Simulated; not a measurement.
# TlCl (Pm-3m): from the cell to its phonons, part 2 of 2

Wanted: vibrations and spectra of TlCl (Pm-3m); the cell is already relaxed. After the zone centre comes a 4×4×4 q mesh on a 12×12×12 k mesh.

DFT LDA, scalar-relativistic, plane waves, PAW; PAW set soft_1.

So far. Step 2 (Modes at Γ): Before it was imposed, the acoustic sum rule was missed by 3.7e-5 eV/Å² and the charge sum rule by 6.5e-6 e. Small misses are needed for a sound result but don't prove that mesh and cutoff are converged. The lowest optical mode is real, 64.1 cm⁻¹.

The database entry behind the starting cell differs from later determinations by our own check (0.1 to 0.3 % short, probably kX units), so it need not match the best structure at ambient conditions.

### Step 3. Response at finite wavevector

Stability and thermal properties need the whole zone. Linear response on a 4×4×4 q mesh gives force constants as far as a supercell of that size would, and the tensors from the zone-centre run are typed in so that the long-range dipole term is interpolated apart.

The input, input.yaml:

```yaml
crystal:
  lattice:
    - [3.6940908888, 0.0, 0.0]
    - [0.0, 3.6940908888, 0.0]
    - [0.0, 0.0, 3.6940908888]
  atoms:
    - { symbol: Tl, position: [0.0, 0.0, 0.0] }
    - { symbol: Cl, position: [0.5, 0.5, 0.5] }
kpoints:
  mp_grid: { grid: [12, 12, 12] }
hamiltonian:
  xc: lda
  pseudopotentials: { kind: paw, paw: { folder: soft_1 }, xc_functional: pbe }
scf:
  occupations: { method: fixed }
output:
  eigenvalues: true
phonons:
  method: dfpt
  qmesh: [4, 4, 4]
  temperatures: { t_max: 1000, t_step: 50 }
  qpath:
    path:
      - [[0.0, 0.0, 0.0], [0.0, 0.5, 0.0], [0.5, 0.5, 0.0], [0.0, 0.0, 0.0], [0.5, 0.5, 0.5], [0.0, 0.5, 0.0]]
      - [[0.5, 0.5, 0.5], [0.5, 0.5, 0.0]]
    npoints: 10
  non_analytic_term:
    high_frequency_dielectric_tensor: [[6.3318, 0.0, 0.0], [0.0, 6.3318, 0.0], [0.0, 0.0, 6.3318]]
    born_effective_charges:
      - { species: Tl, tensor: [[2.1711, 0.0, 0.0], [0.0, 2.1711, 0.0], [0.0, 0.0, 2.1711]] }
      - { species: Cl, tensor: [[-2.1711, 0.0, 0.0], [0.0, -2.1711, 0.0], [0.0, 0.0, -2.1711]] }
    source: "zone-centre run at this cell"
```

Run with:

```console
> dft run input.yaml --threads 4 --pin off --max-ram 10240MiB --backend cpu --events-out ev --progress --plain --runs-dir out
```

Numbers of over 12 decimals in the logs are rounded to 6 here.

What it wrote:

```text
[...]
Crystal: 2 atoms, lattice volume = 50.411 Å³
Basis set: ecut = 420 eV, 1021 PW (Γ), exchange–correlation on 50×50×50 points (8 copies of the dense FFT grid, shifted against one another)
Bands: 14, of which v1, the nominal top of the filled ones, is band 10 counted from 1 (9 counted from 0)
Symmetry: 48 space group operations
k-points: 84 of 1728
[...]
SCF iter   1: F=—  HF=-12194.737954 eV  |F-HF|=—  |Δ(HF+E_count)|=         —  Δρ=4.48e-2  dr2=1.97e0  ethr=3.10e-3  ⟨swp⟩=4.1  Hψ=5653  notcnv=0  defer=124
[...]
SCF iter   9: F=-12194.063581 eV  HF=-12194.063581 eV  |F-HF|=5.46e-12  |Δ(HF+E_count)|=  1.09e-11  Δρ=2.90e-8  dr2=7.53e-13  ethr=1.00e-12  ⟨swp⟩=8.7  Hψ=7620  notcnv=0
SCF 1 converged in 9 iterations: F = -12194.063581 eV  dr2 = 7.53e-13
[...]
NSCF: frozen V_eff on 84 k-points
[...]
DFPT response loops at q = (0, 0, 0) (fractional): preconditioner auto → none (the input reference at scf.mixing.eps_inf says where Resta's filter doesn't serve); β = 0.50; Broyden in place of MSR1
[...]
SCF converged after 9 iterations
Free energy (F): -12194.063581 eV
[...]
Internal energy: -12194.063581 eV  (E = F + TS)
E sigma→0 (E₀):  -12194.063581 eV
Fermi energy:    6.624362 eV
[...]
--- Band table (eV; the first three rows and the last of 84) ---
  k-point 0: bands = [... 6 lower, 1.6211, 4.5515, 4.5515, 4.5515, 13.9059, 13.9059, 14.7007, 14.7007]
  k-point 1: bands = [... 6 lower, 1.5127, 4.5872, 4.5872, 4.6393, 13.3276, 13.9430, 14.5759, 14.5759]
  k-point 2: bands = [... 6 lower, 1.2368, 4.6868, 4.6868, 4.8832, 12.2009, 14.0502, 14.2412, 14.2412]
  k-point 83: bands = [... 6 lower, 4.0340, 4.0340, 4.0340, 4.4174, 8.4804, 8.4804, 8.4804, 19.8525]
--- Phonons (Γ-DFPT): 2 representative perturbations + reference (Σ response iterations 6) ---
  ASR residual: 1.156e-5 → 0.000e0 eV/Å²; symmetrization residual: 4.474e-7 eV/Å²
  ASR residual per site (eV/Å²): 1.16e-5 1.12e-5
  Γ frequencies (cm⁻¹): 0.00 0.00 0.00 64.07 64.07 64.07
--- Phonons (arbitrary-q DFPT): 10 irreducible q on the 4×4×4 mesh ---
  q = [0.0000, 0.0000, 0.0000] (star 1, of the zone-centre solve; hermiticity 1.96e-6, symmetrization 5.66e-12): -0.00 0.00 0.00 64.07 64.07 64.07
  q = [0.0000, 0.0000, 0.2500] (star 6, 4 solved perturbations in 1848 linear systems a pass and spin channel, the states on 588 of 1728 k-point pairs; hermiticity 1.74e-6, symmetrization 6.27e-13): 19.04 19.04 52.91 86.89 86.89 173.78
[...]
q = [0.0000, 0.2500, -0.5000] (star 12, 6 solved perturbations on 588 of 1728 k-point pairs; hermiticity 1.71e-6, symmetrization 1.12e-13): 17.40 38.60 59.01 96.20 106.95 144.79
[...]
sum rule: each row above includes the acoustic sum rule's correction from the zone centre's row sums; it moved no ω² by more than (0.29 cm⁻¹)²
  mesh force constants: q→R imaginary residual 1.58e-18; ASR residual 1.156e-5 → 0.000e0 eV/Å²; symmetrization residual 1.110e-15 eV/Å²
  interpolated dispersion: 63 rows × 6 modes
  density of states and harmonic sums: on the 20×20×20 q-mesh, interpolated from the force constants of a 4×4×4 supercell (with the dipole–dipole term of supplied tensors)
  largest difference from the sums on the solved wave vectors: F 1.04e-2 eV, S 1.44e-5 and C_V 4.00e-6 eV/K
  zero-point energy: 0.028964 eV/cell   skipped modes (ω ≤ 0): 3   left out of the sums: 6.25e-5 of the cell's modes: C_V's classical limit lies that fraction below 3 k_B per atom; for a crystal, a wire or a layer, F and S can be off by more, and a phonons.interpolated_qmesh denser along its periods is the remedy for the sampling
```

Run time: 3.5 min. Hardware: 4 threads of Arm Neoverse V2, shared host; peak memory 1.7 GiB; 14 min of CPU time.

This step gave:

```
sum-rule residual before enforcement                    : 1.16e-5 eV/Å²
lowest frequency on the path                            : 0 cm⁻¹
highest frequency on the path or at a solved wavevector : 176.6 cm⁻¹
mean frequency                                          : 77.9 cm⁻¹
Debye temperature (second moment)                       : 166 K
logarithmic mean frequency                              : 64.2 cm⁻¹
lowest mode on the q mesh (acoustic modes at Γ apart)   : 12.92 cm⁻¹
zero-point energy per atom                              : 14.48 meV
heat capacity at 300 K                                  : 24.57 J/(mol atoms K)
vibrational entropy at 300 K                            : 54.53 J/(mol atoms K)
```

Frequencies (cm⁻¹) solved at each irreducible wavevector; negative means imaginary. Frequencies by wavevector, by row:

```csv
q in reciprocal lattice units,star,mode 1,mode 2,mode 3,mode 4,mode 5,mode 6
0 0 0,1,0,0,0,64.1,64.1,64.1
0 0 0.25,6,19,19,52.9,86.9,86.9,173.8
0 0 -0.5,3,20.8,20.8,74.4,104.6,104.6,176.6
0 0.25 0.25,12,18.8,32.9,59.5,86.1,91.2,154.8
0 0.25 -0.5,12,17.4,38.6,59,96.2,107,144.8
0 -0.5 -0.5,3,12.9,42.7,42.7,86,98.6,98.6
0.25 0.25 0.25,8,36.6,36.6,54.8,112,112,130.7
0.25 0.25 -0.5,12,37,38.4,53.7,93.7,132,132.2
0.25 -0.5 -0.5,6,36.6,47.3,47.3,126.3,127.7,127.7
-0.5 -0.5 -0.5,1,48.2,48.2,48.2,149.1,149.1,149.1
```

Interpolated from a 4×4×4 q mesh, with the LO-TO term (at Γ the limit along the path; where Γ stands inside the path, tables give the limit on arrival). Phonon branches along the path, in cm⁻¹:

```
    point  branch 1  branch 2  branch 3  branch 4  branch 5  branch 6
        Γ         0         0         0        64        64       168
  halfway        19        19        53        87        87       174
        X        21        21        74       105       105       177
  halfway        17        39        59        96       107       145
        M        13        43        43        86        99        99
  halfway        19        33        60        86        91       155
        Γ         0         0         0        64        64       168
  halfway        37        37        55       112       112       131
        R        48        48        48       149       149       149
  halfway        37        38        54        94       132       132
        X        21        21        74       105       105       177
jump to R        48        48        48       149       149       149
  halfway        37        47        47       126       128       128
        M        13        43        43        86        99        99
```

The phonon branches as a text plot (rows in cm⁻¹):

```
    173 |  *******                                      **
    166 |**       *           *******                  *
    158 |          *         *       **
    151 |                              *     *****    *   *
    143 |                  **               **  ***  *     *
    136 |                                  *     ***        *
    129 |           *     *             *   *      **        *
    121 |            *                   **       *  *
    114 |                *              ****          **      *
    107 |      ******** *                          *    **    **
     99 |     *   **  *****            *               *       **
     92 |    *      **   *****                      ***         *
     85 |   *         ***    **      **
     77 |  *    **             *    *                    *
     70 | *   **  *             ** *                   **
     63 |*   *     *       ***    *                   *
     55 |   *       *     *   *        ****         **
     48 |            ** **     *     **    *********      ******
     40 |           *********       *    ***      ***      **   *
     33 |  *      **         *  *      **            **      *
     26 | *      *            **     **               ***     *
     18 |  ***********    ******** **                   **     **
     11 |**           ****      ** *
      4 |*                        *
         Γ      X      M          Γ            R        X|R     M
```

Tetrahedra on a 20×20×20 mesh, mean over bins of 2 cm-1. Interpolated from a 4×4×4 q mesh. Phonon density of states against wavenumber; read off at these points:

```csv
wavenumber (cm⁻¹),phonon density of states (1/cm⁻¹/cell)
1.0,1.0e-5
7.0,6.9e-4
13.0,0.00524
19.0,0.0774
21.0,0.102
25.0,0.0634
31.0,0.0548
37.0,0.0579
43.0,0.0833
49.0,0.0617
55.0,0.0544
59.0,0.0643
61.0,0.0384
67.0,0.0140
73.0,0.00837
79.0,0.0110
85.0,0.0183
93.0,0.105
99.0,0.0509
105.0,0.0473
111.0,0.0351
117.0,0.0268
123.0,0.0251
129.0,0.0333
133.0,0.0437
135.0,0.0355
141.0,0.0261
147.0,0.0202
153.0,0.0135
159.0,0.0144
165.0,0.0168
171.0,0.0144
177.0,2.1e-4
```

Phonopy on the run's constants, 15x15x15 mesh, Gaussian sigma 2.0 cm-1. Interpolated from a 4×4×4 q mesh. Partial phonon density of states against wavenumber; read off at these points; values in 1/cm⁻¹/cell:

```
wavenumber (cm⁻¹)       Cl       Tl
            -10.0        0        0
             -5.0        0   9.2e-6
              0.0   2.8e-5   1.5e-4
              5.0   3.7e-5   2.8e-4
             10.0   2.5e-4  0.00250
             15.0   6.3e-4   0.0218
             20.0  0.00117   0.0775
             25.0  0.00105   0.0635
             30.0  0.00101   0.0484
             35.0  0.00129   0.0560
             40.0  0.00159   0.0653
             43.3  0.00228   0.0720
             45.0  0.00217   0.0699
             50.0  0.00171   0.0523
             55.0  0.00239   0.0520
             60.0  0.00258   0.0439
             65.0  0.00233   0.0164
             70.0  0.00339  0.00786
             75.0  0.00679  0.00194
             80.0   0.0129   9.1e-4
             85.0   0.0181  0.00104
             90.0   0.0566  0.00285
             92.8   0.0768   0.0038
             95.0   0.0666  0.00289
            100.0   0.0510  0.00190
            105.0   0.0450  0.00156
            110.0   0.0366   9.9e-4
            115.0   0.0290   4.6e-4
            120.0   0.0232   3.8e-4
            125.0   0.0299   2.9e-4
            130.0   0.0365   2.3e-4
            135.0   0.0331   1.1e-4
            140.0   0.0293   9.8e-5
            145.0   0.0194   6.0e-5
            150.0   0.0142   1.2e-4
            155.0   0.0172   2.2e-4
            160.0   0.0102   3.1e-4
            165.0   0.0202   8.0e-4
            170.0   0.0157  0.00111
            175.0  0.00622   1.9e-4
            180.0   2.5e-4   3.1e-6
            185.0        0        0
```

Second derivatives of the energy by pair, one row for each kind of neighbour of each atom listed. Each entry sums the pair over the periodic images of the supercell that the q mesh stands for, and in a polar crystal it holds the long-range dipole part too. Force constants by pair, by row:

| atom | neighbour | distance (Å) | third of the trace (eV/Å²) | along the pair's line (eV/Å²) |
| --- | --- | --- | --- | --- |
| Tl1 | itself | 0 | 1.504 | – |
| Tl1 | Cl | 3.199 | -0.1414 | -0.2618 |
| Tl1 | Tl | 3.694 | -0.0246 | -0.5417 |
| Tl1 | Tl | 5.224 | -0.01 | -0.1724 |
| Tl1 | Cl | 6.126 | 0.0062 | 0.0929 |
| Tl1 | Tl | 6.398 | -0.0316 | -0.1303 |
| Tl1 | Tl | 7.388 | -0.0182 | -0.1116 |
| Cl2 | itself | 0 | 1.81 | – |
| Cl2 | Tl | 3.199 | -0.1414 | -0.2618 |
| Cl2 | Cl | 3.694 | -0.0457 | -0.3185 |
| Cl2 | Cl | 5.224 | 0.0115 | -0.1103 |
| Cl2 | Tl | 6.126 | 0.0062 | 0.0929 |
| Cl2 | Cl | 6.398 | -0.0949 | -0.305 |
| Cl2 | Cl | 7.388 | -0.0026 | -0.0941 |

Harmonic thermodynamic functions per atom, from the density of states. Interpolated from a 4×4×4 q mesh. Thermodynamic functions, by row:

| T (K) | F_vib (meV/atom) | S (J/mol-atom/K) | C_V (J/mol-atom/K) |
| --- | --- | --- | --- |
| 0 | 14.48 | 0 | 0 |
| 50 | 11.19 | 14.97 | 16.55 |
| 100 | -0.33 | 28.53 | 21.97 |
| 200 | -39.09 | 44.65 | 24.11 |
| 300 | -90.81 | 54.53 | 24.57 |
| 400 | -151.2 | 61.62 | 24.73 |
| 500 | -218 | 67.15 | 24.8 |
| 600 | -290 | 71.67 | 24.85 |
| 700 | -366.3 | 75.51 | 24.87 |
| 800 | -446.4 | 78.83 | 24.89 |
| 900 | -529.6 | 81.76 | 24.9 |
| 1000 | -615.7 | 84.39 | 24.91 |

Harmonic mean-square displacement, third of the trace. Interpolated from a 4×4×4 q mesh. Mean square displacements, by row:

```csv
T (K),Tl1 U_eq (Å²),Cl2 U_eq (Å²)
0,0.00245,0.0045
100,0.01248,0.00832
300,0.03693,0.02208
600,0.07376,0.0436
```

Symmetry leaves 10 wavevectors to solve. The lowest mode among them, the acoustic zeros apart, lies at q = (0, -0.5, -0.5) and is real, 12.9 cm⁻¹.

### Step 4. Summary of results

| Quantity | Value |
| --- | --- |
| space group (within 0.01 Å) | Pm-3m |
| volume per atom | 25.2 Å³ |
| gap on the k-mesh | 1.58 eV |
| highest optical mode at the zone centre (no LO-TO term) | 64.1 cm⁻¹ |
| top of the zone-centre spectrum with the field | 168 cm⁻¹ |
| lowest optical zone-centre mode | 64.1 cm⁻¹ |
| mean high-frequency dielectric constant | 6.33 |
| mean static dielectric constant | 43.4 |
| largest Born charge (third of the trace) | 2.17 e |
| lowest mode on the q mesh (acoustic modes at Γ apart) | 12.9 cm⁻¹ |
| highest frequency on the path or at a solved wavevector | 177 cm⁻¹ |
| zero-point energy per atom | 14.5 meV |
| heat capacity at 300 K | 24.6 J/(mol atoms K) |
| vibrational entropy at 300 K | 54.5 J/(mol atoms K) |
| Debye temperature (second moment) | 166 K |
| imaginary modes on the 4×4×4 q mesh | none |

The structure is a minimum as far as tested: no mode is imaginary at the 10 irreducible wavevectors of the 4×4×4 mesh, and the softest away from the acoustic zeros lies at 13 cm⁻¹. Without the field, the optical modes at Γ form one degenerate level at 64 cm⁻¹. The highest mode in this list at Γ, 64.1 cm⁻¹, is mostly motion of Cl (85 % of the kinetic energy). With the macroscopic field of the longitudinal modes the top of the zone-centre spectrum lies at 168 cm⁻¹, against 64 cm⁻¹ without it. Lattice motion raises the mean dielectric constant from 6.332 to 43.43. The strongest infrared line is at 64 cm⁻¹. No mode is Raman active to first order. With the field response the log warns that the k mesh is coarse for the force constants too, so the frequencies may not be converged. Spin-orbit coupling is left out, which can matter for the heavy elements here. The PAW files were made for PBE and serve the other functionals too. These are harmonic frequencies at zero temperature: anharmonic shifts, linewidths and thermal expansion are left out.

[Logs are printed without paths, hosts, clocks, repeated set-up lines and the standing remarks that a program may print on its own settings, such as how far it seeks lower states.]

[Hosts, paths, dates, database ids (printed as entryN), source tags and the programs' standing remarks are cut or masked in the printed files.]
